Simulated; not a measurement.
# Bands by layer and vacuum level of the (100) face of fcc Pb (6-atom slab)

Aim: the bands that angle-resolved photoemission would see on the (100) face of fcc Pb (6-atom slab), and the vacuum level. Spin–orbit coupling is left out of the bands unless a step names it.

Method: DFT, PBEsol, plane-wave PAW, default files, scalar-relativistic.

Most raw output is cut from this account.

### Step 1. The starting structure

The structure is cubic, space group Fm-3m (No. 225). The conventional cell has a = 4.950 Å, b = 4.950 Å, c = 4.950 Å, α = 90.00°, β = 90.00°, γ = 90.00°. Nearest to Pb lie 12 Pb at 3.50 Å.

### Step 2. The crystal that the slab is cut from

The crystal itself, as given and without relaxation, is the reference for what the surface changes.

File input.yaml:

```yaml
crystal:
  lattice:
    - [0.0, 2.47502, 2.47502]
    - [2.47502, 0.0, 2.47502]
    - [2.47502, 2.47502, 0.0]
  atoms:
    - { symbol: Pb, position: [0.0, 0.0, 0.0] }
kpoints:
  mp_grid: { grid: [14, 14, 14] }
scf:
  occupations: { method: fermi_dirac, width: 0.05 }
  n_extra_bands: 12
hamiltonian:
  xc: pbesol
  pseudopotentials: { kind: paw }
output:
  forces: true
  stress: true
  efg: { contact_densities: true }
  dos:
    projected: true
    de: 0.05
    e_range: [-30, 12]
    nscf_kmesh: { grid: [20, 20, 20] }
```

The run is started by

```
> dft run input.yaml --threads 2 --pin off --max-ram 6144MiB --backend cpu --events-out ev --progress --plain --runs-dir out
```

The job ended after 4.2 s (2 threads of Arm Neoverse V2, shared host; peak memory 0.36 GiB).

This step gave:

```yaml
free_energy: -11754.9492 eV
energy_at_zero_smearing: -11754.9474 eV
smearing_term_ts: 0.003672 eV
fermi_energy: 10.81 eV
symmetry_operations: 48
pressure: -0.4279 GPa
zero_of_energy: Fermi level
share_of_occupied_states_in_no_projected_shell: 0.0027 of the occupied states in the window
dos_at_the_fermi_level: 0.5053 states/eV/cell
```

Simulated valence spectra by photon energy, shown to 13 eV, since a deeper line would dwarf them at some energies; the 100 % can be that line's tail at the edge; this run's widths, added to any smearing of the DOS itself: Gaussian 0.2 eV, Lorentzian 0.05 eV plus 0.08 an eV of depth. Table of intensity by binding energy, zero at the Fermi level; values in % of the maximum within 13 eV:

| binding energy (eV) | 21.2 eV | 60 eV | 400 eV | 1486.7 eV | 5950 eV |
| --- | --- | --- | --- | --- | --- |
| -1.0 | 1.25 | 5.21 | 5.54 | 5.74 | 5.10 |
| -0.5 | 2.26 | 5.64 | 6.53 | 6.54 | 6.14 |
| 0.0 | 34.6 | 10.4 | 29.0 | 22.7 | 31.6 |
| 0.5 | 64.0 | 14.7 | 50.1 | 37.8 | 55.4 |
| 1.0 | 60.9 | 14.6 | 49.6 | 37.4 | 54.6 |
| 1.5 | 52.0 | 13.5 | 45.8 | 34.4 | 49.9 |
| 2.0 | 91.1 | 19.5 | 69.1 | 51.9 | 76.9 |
| 2.5 | 92.7 | 20.1 | 66.7 | 50.9 | 74.5 |
| 3.0 | 56.8 | 15.8 | 43.4 | 34.3 | 47.8 |
| 3.5 | 32.4 | 13.1 | 28.6 | 23.8 | 30.7 |
| 4.0 | 16.3 | 11.7 | 19.6 | 17.4 | 20.0 |
| 4.5 | 4.95 | 11.1 | 14.3 | 13.7 | 13.6 |
| 5.0 | 3.16 | 11.8 | 14.9 | 14.4 | 13.9 |
| 5.5 | 3.22 | 12.9 | 17.7 | 16.4 | 16.5 |
| 6.0 | 4.65 | 14.3 | 24.0 | 20.8 | 22.9 |
| 6.5 | 11.0 | 16.8 | 46.9 | 35.0 | 46.0 |
| 7.0 | 24.3 | 20.7 | 89.9 | 61.6 | 89.8 |
| 7.5 | 29.4 | 23.7 | 99.0 | 68.3 | 99.0 |
| 8.0 | 30.8 | 26.3 | 98.5 | 69.4 | 98.4 |
| 8.5 | 27.8 | 28.0 | 85.9 | 63.1 | 85.4 |
| 9.0 | 24.2 | 29.9 | 74.6 | 57.6 | 73.6 |
| 9.5 | 21.0 | 32.6 | 68.1 | 55.1 | 66.5 |
| 10.0 | 17.7 | 36.3 | 64.2 | 54.7 | 62.0 |
| 10.5 | 13.9 | 41.0 | 62.2 | 55.7 | 59.0 |
| 11.0 | 9.19 | 47.1 | 61.4 | 58.1 | 57.2 |
| 11.5 | - | 55.2 | 61.5 | 62.1 | 56.0 |
| 12.0 | - | 66.1 | 64.7 | 69.2 | 57.7 |
| 12.5 | - | 81.3 | 74.8 | 82.3 | 66.0 |

Recipe: projected DOS times atomic cross section and asymmetry factor (unpolarised light, 60° from the beam), occupied states only, Fermi edge at 300 K, a Lorentzian width of 0.05 eV growing by 0.08 eV per eV of binding energy, and a resolution of 0.2 eV. Curves are cut 10 eV under the photon energy, above any shell that the free atom's threshold puts out of reach, or at the lower edge of the window: 11.2 eV at 21.2 eV, 18.7 eV at 60 eV, 18.7 eV at 400 eV, 18.7 eV at 1486.7 eV and 18.7 eV at 5950 eV. Matrix elements of the solid and inelastic losses aren't modelled, nor non-dipole terms, which matter above 3 keV.

How the area divides among the shells (%):

| shell | 21.2 eV | 60 eV | 400 eV | 1486.7 eV | 5950 eV |
| --- | --- | --- | --- | --- | --- |
| Pb 6s | 19.9 | 0.1 | 4.6 | 2.4 | 5.2 |
| Pb 6p | 80.1 | 0.5 | 2.4 | 1.6 | 3.2 |
| Pb 5d | 0.0 | 99.4 | 93.0 | 95.9 | 91.6 |

Cross sections used, in Mb an electron:

| shell | 21.2 eV | 60 eV | 400 eV | 1486.7 eV | 5950 eV |
| --- | --- | --- | --- | --- | --- |
| Pb 6s | 0.31 | 0.020 | 0.0033 | 4.9e-4 | 4.6e-5 |
| Pb 6p | 0.99 | 0.053 | 0.0016 | 2.8e-4 | 2.4e-5 |
| Pb 5d | - | 2.6 | 0.014 | 0.0037 | 1.5e-4 |

At the Fermi level the DOS is 0.51 states/eV a cell, and on the broadened curves Pb 6p holds 86 % of the total there.

### Step 3. Relaxing the atoms

System of this step: Pb. The cell holds 6 atoms: 6 Pb. Its edges and angles: a = 3.500 Å, b = 4.950 Å, c = 25.375 Å, α = 90.0°, β = 90.0°, γ = 135.0°. It derives from Pb. How the cell was made: stoichiometric; both faces alike. Regions: L1, 1 atom (1 Pb); L2, 1 atom (1 Pb); L3, 1 atom (1 Pb); mid, 1 atom (1 Pb); rest, 2 atoms (2 Pb). Vacuum lies along c.

Levels and vacuum steps follow bond lengths, so the atoms are relaxed first. 2 atoms are held to stand for the bulk.

File input.yaml:

```yaml
crystal:
  lattice:
    - [3.5002068511, 0.0, 0.0]
    - [-3.5002068511, 3.5002068511, 0.0]
    - [0.0, 0.0, 25.3751]
  atoms:
    - { symbol: Pb, position: [1.0, 1.0, 0.743843374] }
    - { symbol: Pb, position: [1.0, 0.5, 0.646306024] }
    - { symbol: Pb, position: [1.0, 1.0, 0.548768675] }
    - { symbol: Pb, position: [1.0, 0.5, 0.451231325] }
    - { symbol: Pb, position: [1.0, 1.0, 0.353693976] }
    - { symbol: Pb, position: [1.0, 0.5, 0.256156626] }
kpoints:
  mp_grid: { grid: [12, 12, 1] }
scf:
  occupations: { method: fermi_dirac, width: 0.05 }
  n_extra_bands: 8
hamiltonian:
  xc: pbesol
  pseudopotentials: { kind: paw }
output:
  forces: true
  write_potential: true
  volumetric_format: []
relax:
  f_tol: 0.03
  max_steps: 45
  constraints: [{ sites: [2, 3] }]
```

The job ended after 47 s (2 threads; peak memory 0.75 GiB).

The steps of the relaxation:

| step | energy less that of the first step (eV) | largest force component (eV/Å) |
| --- | --- | --- |
| 1 | 0.0000 | 0.3395 |
| 2 | -0.0626 | 0.1751 |
| 3 | -0.0507 | 0.2909 |
| 4 | -0.0771 | 0.0514 |
| 5 | -0.0797 | 0.0061 |

Relaxation step 3 was tried and not accepted.

The run keeps the 16 symmetry operations that it works with, so distortions that break them were not tested.

The atoms that moved most (Å):

| atom | dx | dy | dz | length |
| --- | --- | --- | --- | --- |
| Pb1 | 0.000 | 0.000 | -0.170 | 0.170 |
| Pb6 | 0.000 | 0.000 | 0.170 | 0.170 |
| Pb5 | 0.000 | 0.000 | -0.052 | 0.052 |
| Pb2 | 0.000 | 0.000 | 0.052 | 0.052 |

Numbers from this step:

```yaml
free_energy: -70529.0051 eV
energy_at_zero_smearing: -70528.9903 eV
smearing_term_ts: 0.02953 eV
fermi_energy: 4.752 eV
symmetry_operations: 16
work_function_upper_face: 3.836 eV
work_function_lower_face: 3.836 eV
```

The relaxation ends 13 meV an atom lower, with a largest force component of 0.0061 eV/Å on the free atoms.

### Step 4. Layer-resolved bands, DOS and potential

The main run: bands along the zone's path, each state's share in the top and middle regions, the DOS and the planar potential.

File input.yaml:

```yaml
crystal:
  lattice:
    - [3.5002068511, 0.0, 0.0]
    - [-3.5002068511, 3.5002068511, 0.0]
    - [0.0, 0.0, 25.3751]
  atoms:
    - { symbol: Pb, position: [1.0, 1.0, 0.7371299425] }
    - { symbol: Pb, position: [1.0, 0.5, 0.648347623] }
    - { symbol: Pb, position: [1.0, 1.0, 0.548768675] }
    - { symbol: Pb, position: [1.0, 0.5, 0.451231325] }
    - { symbol: Pb, position: [1.0, 1.0, 0.351652377] }
    - { symbol: Pb, position: [1.0, 0.5, 0.2628700575] }
kpoints:
  mp_grid: { grid: [16, 16, 1] }
scf:
  occupations: { method: fermi_dirac, width: 0.05 }
  n_extra_bands: 11
hamiltonian:
  xc: pbesol
  pseudopotentials: { kind: paw }
output:
  forces: true
  write_potential: true
  volumetric_format: []
  efg: { contact_densities: true }
  dos:
    projected: true
    de: 0.05
    e_range: [-30, 12]
    method: { smearing: { sigma: 0.15, scheme: gaussian } }
  eigenstates:
    kpoints:
      - [0.5, 0.0, 0.0]
      - [0.45833333, 0.0, 0.0]
      - [0.41666667, 0.0, 0.0]
      - [0.375, 0.0, 0.0]
      - [0.33333333, 0.0, 0.0]
      - [0.29166667, 0.0, 0.0]
      # [... 29 more points ...]
      - [0.05555556, 0.05555556, 0.0]
      - [0.02777778, 0.02777778, 0.0]
    e_range: [-8.0, 4.0]
    unfold:
      supercell_matrix: [[1, 0, 0], [0, 1, 0], [0, 0, 1]]
      layers:
        axis: 3
        edges: [0.105235, 0.401442, 0.401542, 0.598457, 0.598557, 0.894764]
```

Elapsed: 34 s, on 2 threads; peak memory 0.9 GiB; 66 s of CPU time.

Numbers from this step:

* free energy: -70529.0408 eV
* energy at zero smearing: -70529.0311 eV
* smearing term TS: 0.01939 eV
* Fermi energy: 4.753 eV
* share of occupied states in no projected shell: 0.0028 of the occupied states in the window
* DOS at the Fermi level: 2.346 states/eV/cell
* work function, upper face: 3.834 eV
* work function, lower face: 3.834 eV

A(k,E), total over k along the path and E. Zero: Fermi level.

Values in eV⁻¹, 12 rows by 16 columns, each cell a mean:
```
3.9 1.6 2.2 2.6 1.3 1.1 1.2 1.3 1.4 2.0 3.4 2.4 2.1 1.3 1.1 1.2
3.4 1.9 2.0 1.4 1.1 1.3 1.0 1.1 2.1 2.5 2.0 1.8 1.3 1.1 1.3 1.0
2.0 2.4 2.5 1.0 0.7 1.4 0.4 0.2 2.0 2.3 0.7 1.6 1.1 0.7 1.4 0.4
1.5 3.4 3.1 0.9 0.7 1.3 1.1 0.7 1.7 2.6 1.1 1.6 1.0 0.7 1.3 1.1
2.8 3.7 1.8 0.6 0.6 1.8 1.3 1.7 1.6 2.5 1.7 2.0 0.7 0.6 1.8 1.3
2.8 1.2 0.3 1.0 1.0 1.6 1.7 1.6 2.4 2.5 2.5 1.5 1.0 1.0 1.6 1.7
1.6 0.2 0.1 0.1 0.2 0.4 1.9 1.9 1.0 0.3 1.6 0.2 0.1 0.2 0.4 1.9
0.2 0.1 0.1 0.0 0.0 0.1 1.1 1.3 0.2 0.1 0.2 0.1 0.0 0.0 0.1 1.1
0.2 0.1 0.1 0.0 0.0 0.1 0.1 0.1 0.1 0.1 0.1 0.1 0.0 0.0 0.1 0.1
0.4 0.2 0.1 0.1 0.0 0.1 0.1 0.1 0.1 0.1 0.1 0.1 0.1 0.0 0.1 0.1
4.6 1.8 0.9 0.4 0.3 0.4 0.1 0.0 0.6 1.2 0.2 0.6 0.4 0.3 0.4 0.1
2.0 1.7 1.2 1.0 0.9 1.5 0.7 0.2 2.3 2.4 2.7 1.5 1.0 0.9 1.5 0.7
```
Columns: k along the path (Å⁻¹) from 0 to 5.07 (not evenly spaced); rows upwards: E (eV) from -7.7 to 1.71.

A(k,E), top over k along the path and E. Zero: Fermi level.

Ten even steps from '0' (0.01 eV⁻¹) to '9' (2.59 eV⁻¹), each cell a mean:
```
442112312110101212333333131111
542224300122221221553321011212
631222101211111233323212012111
222223121111000222201121111110
123333101110000143101121011100
222352000211000133102210002110
125551100212101135211121002120
035421222231121123221222222311
343311000021222123221210001212
232001100122101343443211001221
531000011012333311222101110123
310000000002222200121000000122
000000000002212000000000000021
000000000000221000000000000002
000000000000000000000000000000
000000000000000000000000000000
000000000000000000000000000000
000000000000000000000000000000
210000000000000000000000000000
963210000000000012000000000000
342221111110000133312211111100
031111000123000421452210001220
```
Columns: k along the path (Å⁻¹) from 0 to 5.07 (not evenly spaced); rows upwards: E (eV) from -7.7 to 1.71.

A(k,E), middle over k along the path and E. Zero: Fermi level.

Ten even steps from '0' (0.01 eV⁻¹) to '9' (2.55 eV⁻¹), each cell a mean:
```
561123512110101101231232121000
431236201211231211551223011212
521332100200112232333221002001
312222111211100223302131112110
124322100020000153101211001200
431331000011000224102200000110
124331000012101123111110000121
146541101111121123221121011112
564531000020222123211220001212
132101100231000254323321012210
331000122022111311423101210221
420000000002111300242000000121
100000000003324100000000000033
000000000000342000000000000014
000000000000000000000000000000
000000000000000000000000000000
000000000000000000000000000000
000000000000000000000000000000
100000000000000000000000000000
952211000000000012000000000000
353111222220000122202212222200
032100000011000332552000000110
```
Columns: k along the path (Å⁻¹) from 0 to 5.07 (not evenly spaced); rows upwards: E (eV) from -7.7 to 1.71.

Peaks of A(k,E) at the labelled points: for each region the eleven nearest the zero at most, each over 6 % of that point's highest, and the highest may be left out; weight and spread sum the levels within three half widths or 0.3 eV, so near peaks share levels. Peaks of the spectral function, the first 40 of 73 rows:

| point | weight on | E (eV) | A (1/eV) | weight near the peak | rms spread of levels (eV) |
| --- | --- | --- | --- | --- | --- |
| (½,0) | total | -6.68 | 11.13 | 6 | 0.06 |
| (½,0) | total | -3.2 | 4.931 | 4 | 0.192 |
| (½,0) | total | -2.84 | 4.999 | 4 | 0.192 |
| (½,0) | total | -1.96 | 4.531 | 2 | 0 |
| (½,0) | total | -0.58 | 4.525 | 2 | 0 |
| (½,0) | total | 0.46 | 5.49 | 4 | 0.155 |
| (½,0) | total | 0.76 | 5.973 | 6 | 0.261 |
| (½,0) | total | 1.08 | 5.543 | 4 | 0.164 |
| (½,0) | total | 1.66 | 4.73 | 2 | 0 |
| (½,0) | top | -6.66 | 3.672 | 2.001 | 0.061 |
| (½,0) | top | -3.2 | 1.436 | 1.434 | 0.186 |
| (½,0) | top | -2.84 | 2.104 | 1.434 | 0.186 |
| (½,0) | top | -1.96 | 1.263 | 0.546 | 0 |
| (½,0) | top | -0.58 | 1.242 | 0.542 | 0 |
| (½,0) | top | 0.48 | 1.549 | 1.361 | 0.149 |
| (½,0) | top | 0.76 | 2.407 | 2.155 | 0.242 |
| (½,0) | top | 1.08 | 2.164 | 1.672 | 0.164 |
| (½,0) | top | 1.66 | 1.442 | 0.593 | 0 |
| (½,0) | middle | -6.72 | 3.97 | 1.996 | 0.044 |
| (½,0) | middle | -3.22 | 2.061 | 1.131 | 0.149 |
| (½,0) | middle | -1.96 | 2.006 | 0.907 | 0 |
| (½,0) | middle | -0.58 | 2.04 | 0.915 | 0 |
| (½,0) | middle | 0.44 | 2.408 | 1.276 | 0.122 |
| (½,0) | middle | 1.08 | 1.213 | 0.654 | 0.159 |
| (½,0) | middle | 1.66 | 1.847 | 0.815 | 0 |
| Γ | total | -7.12 | 2.128 | 1 | 0 |
| Γ | total | -2.76 | 2.165 | 1 | 0 |
| Γ | total | -1.38 | 2.188 | 1 | 0 |
| Γ | total | 0.32 | 2.222 | 1 | 0 |
| Γ | top | -7.12 | 0.649 | 0.305 | 0 |
| Γ | top | -2.76 | 0.639 | 0.293 | 0 |
| Γ | top | -1.38 | 0.911 | 0.419 | 0 |
| Γ | top | 0.32 | 0.781 | 0.352 | 0 |
| Γ | middle | -7.12 | 0.829 | 0.39 | 0 |
| Γ | middle | -2.76 | 0.886 | 0.413 | 0 |
| Γ | middle | -1.38 | 0.362 | 0.16 | 0 |
| Γ | middle | 0.32 | 0.649 | 0.292 | 0 |
| (0,½) | total | -3.92 | 4.353 | 2 | 0 |
| (0,½) | total | -2.98 | 4.394 | 2 | 0 |
| (0,½) | total | -1.7 | 4.322 | 2 | 0 |

The DOS has structure finer than the step of the table below, so its rows give means over 1 eV, whole bins alone (the curve runs from -19.1 to 1.57 eV). Peaks (eV: height): total -16.9: 132; Pb 6p -2.5: 4.68, -0.9: 3.33, 0.4: 3.87, 1.1: 5.21; Pb 6s -7.5: 3.86, -7.0: 4.45, -1.6: 0.656; Pb 5d -16.9: 131.

The DOS by E, zero at the Fermi level; means over each step; values in states/eV/cell:

| E (eV) | total | Pb 6p | Pb 6s | Pb 5d |
| --- | --- | --- | --- | --- |
| -18 | 0.0125 | 2.4e-5 | 1.0e-5 | 0.0124 |
| -17 | 59.7 | 0.124 | 0.0430 | 59.5 |
| -16 | 0.296 | 3.0e-4 | 3.4e-5 | 0.296 |
| -15 | 0 | 0 | 0 | 0 |
| -14 | 0 | 0 | 0 | 0 |
| -13 | 0 | 0 | 0 | 0 |
| -12 | 0.129 | 0.0177 | 0.112 | 0 |
| -11 | 1.04 | 0.282 | 0.752 | 0.00189 |
| -10 | 1.54 | 0.478 | 1.05 | 0.00675 |
| -9 | 2.25 | 0.603 | 1.63 | 0.0140 |
| -8 | 3.65 | 0.578 | 3.04 | 0.0242 |
| -7 | 3.37 | 0.238 | 3.11 | 0.0131 |
| -6 | 0.0184 | 2.0e-4 | 0.0181 | 0 |
| -5 | 0 | 0 | 0 | 0 |
| -4 | 0.505 | 0.476 | 0.0186 | 0.00119 |
| -3 | 2.68 | 2.46 | 0.173 | 0.0112 |
| -2 | 4.19 | 3.67 | 0.439 | 0.0190 |
| -1 | 3.06 | 2.59 | 0.405 | 0.0124 |
| 0 | 3.25 | 2.83 | 0.332 | 0.0146 |
| 1 | 3.97 | 3.55 | 0.283 | 0.0157 |

Sums over each group's atoms; a table of it gives point samples, which can step over narrow peaks. DOS of the group against E, zero at the Fermi level; 7 of 15 lines; values in states/eV:

| E (eV) | other layers: Pb 6p | other layers: Pb 6s | layer 1: Pb 6p | layer 3: Pb 6p | middle: Pb 6p | layer 2: Pb 6p | layer 3: Pb 6s |
| --- | --- | --- | --- | --- | --- | --- | --- |
| -18 | 0 | 0 | 0 | 0 | 0 | 0 | 0 |
| -17 | 0.0820 | 0.0332 | 0.0319 | 0.0424 | 0.0424 | 0.0502 | 0.0141 |
| -16 | 0 | 0 | 0 | 0 | 0 | 0 | 0 |
| -15 | 0 | 0 | 0 | 0 | 0 | 0 | 0 |
| -14 | 0 | 0 | 0 | 0 | 0 | 0 | 0 |
| -13 | 0 | 0 | 0 | 0 | 0 | 0 | 0 |
| -12 | 7.7e-4 | 0.00610 | 5.5e-4 | 2.1e-4 | 2.1e-4 | 2.2e-4 | 0.00463 |
| -11 | 0.0874 | 0.262 | 0.0401 | 0.0485 | 0.0485 | 0.0473 | 0.0928 |
| -10 | 0.160 | 0.343 | 0.0614 | 0.0815 | 0.0815 | 0.0982 | 0.177 |
| -9 | 0.213 | 0.518 | 0.0735 | 0.100 | 0.100 | 0.139 | 0.310 |
| -8 | 0.194 | 1.07 | 0.0846 | 0.113 | 0.113 | 0.110 | 0.584 |
| -7 | 0.107 | 1.36 | 0.0750 | 0.0309 | 0.0309 | 0.0322 | 0.710 |
| -6 | 0 | 0 | 0 | 0 | 0 | 0 | 0 |
| -5 | 0 | 0 | 0 | 0 | 0 | 0 | 0 |
| -4 | 0.104 | 0.00407 | 0.0438 | 0.104 | 0.104 | 0.0605 | 0.00109 |
| -3 | 0.724 | 0.0410 | 0.298 | 0.389 | 0.389 | 0.426 | 0.0270 |
| -2 | 1.03 | 0.104 | 0.511 | 0.613 | 0.613 | 0.522 | 0.0662 |
| -1 | 1.09 | 0.183 | 0.656 | 0.389 | 0.389 | 0.435 | 0.0685 |
| 0 | 0.707 | 0.0779 | 0.508 | 0.405 | 0.405 | 0.199 | 0.0360 |
| 1 | 1.46 | 0.100 | 0.891 | 0.668 | 0.668 | 0.570 | 0.0542 |

Simulated valence spectra by photon energy, shown to 13 eV, since a deeper line would dwarf them at some energies; the 100 % can be that line's tail at the edge; this run's widths, added to any smearing of the DOS itself: Gaussian 0.2 eV, Lorentzian 0.2 eV plus 0.05 an eV of depth. Intensity against binding energy, zero at the Fermi level; values in % of the maximum within 13 eV:

| binding energy (eV) | 21.2 eV | 40.8 eV | 1486.7 eV | 5950 eV |
| --- | --- | --- | --- | --- |
| -1.0 | 2.61 | 5.65 | 6.52 | 4.81 |
| -0.5 | 5.38 | 6.69 | 8.34 | 6.81 |
| 0.0 | 36.4 | 15.6 | 25.5 | 27.0 |
| 0.5 | 69.8 | 24.8 | 44.6 | 49.7 |
| 1.0 | 79.8 | 28.0 | 51.2 | 57.4 |
| 1.5 | 84.4 | 29.1 | 54.6 | 61.5 |
| 2.0 | 88.8 | 29.6 | 56.9 | 63.7 |
| 2.5 | 97.1 | 31.5 | 61.2 | 68.6 |
| 3.0 | 57.9 | 22.1 | 39.7 | 42.6 |
| 3.5 | 32.4 | 16.1 | 26.9 | 27.0 |
| 4.0 | 14.7 | 12.8 | 18.2 | 16.2 |
| 4.5 | 5.19 | 11.5 | 14.4 | 11.1 |
| 5.0 | 3.58 | 12.0 | 15.0 | 11.4 |
| 5.5 | 3.61 | 13.0 | 17.3 | 13.7 |
| 6.0 | 5.19 | 14.5 | 22.6 | 19.7 |
| 6.5 | 12.9 | 17.4 | 42.3 | 44.0 |
| 7.0 | 29.7 | 22.6 | 80.6 | 91.7 |
| 7.5 | 35.3 | 26.2 | 88.6 | 99.8 |
| 8.0 | 34.8 | 28.6 | 85.6 | 94.3 |
| 8.5 | 29.6 | 29.7 | 73.7 | 77.7 |
| 9.0 | 26.3 | 31.7 | 66.9 | 67.2 |
| 9.5 | 22.3 | 34.2 | 62.2 | 59.0 |
| 10.0 | 19.1 | 37.6 | 60.8 | 54.5 |
| 10.5 | 15.8 | 42.1 | 61.6 | 52.1 |
| 11.0 | 10.2 | 47.7 | 62.5 | 48.8 |
| 11.5 | - | 55.4 | 64.8 | 45.9 |
| 12.0 | - | 66.0 | 69.8 | 44.4 |
| 12.5 | - | 81.1 | 82.3 | 49.7 |

(Continued in part 2 of 2.)

[Logs are printed without paths, hosts, clocks, repeated set-up lines and the standing remarks that a program may print on its own settings, such as how far it seeks lower states.]

[Hosts, paths, dates, database ids (printed as entryN), source tags and the programs' standing remarks are cut or masked in the printed files.]

[Maps of the electrostatic potential energy from the program leave out the sawtooth potential of an applied field or a dipole correction, so their vacuum need not be flat; work functions include it.]
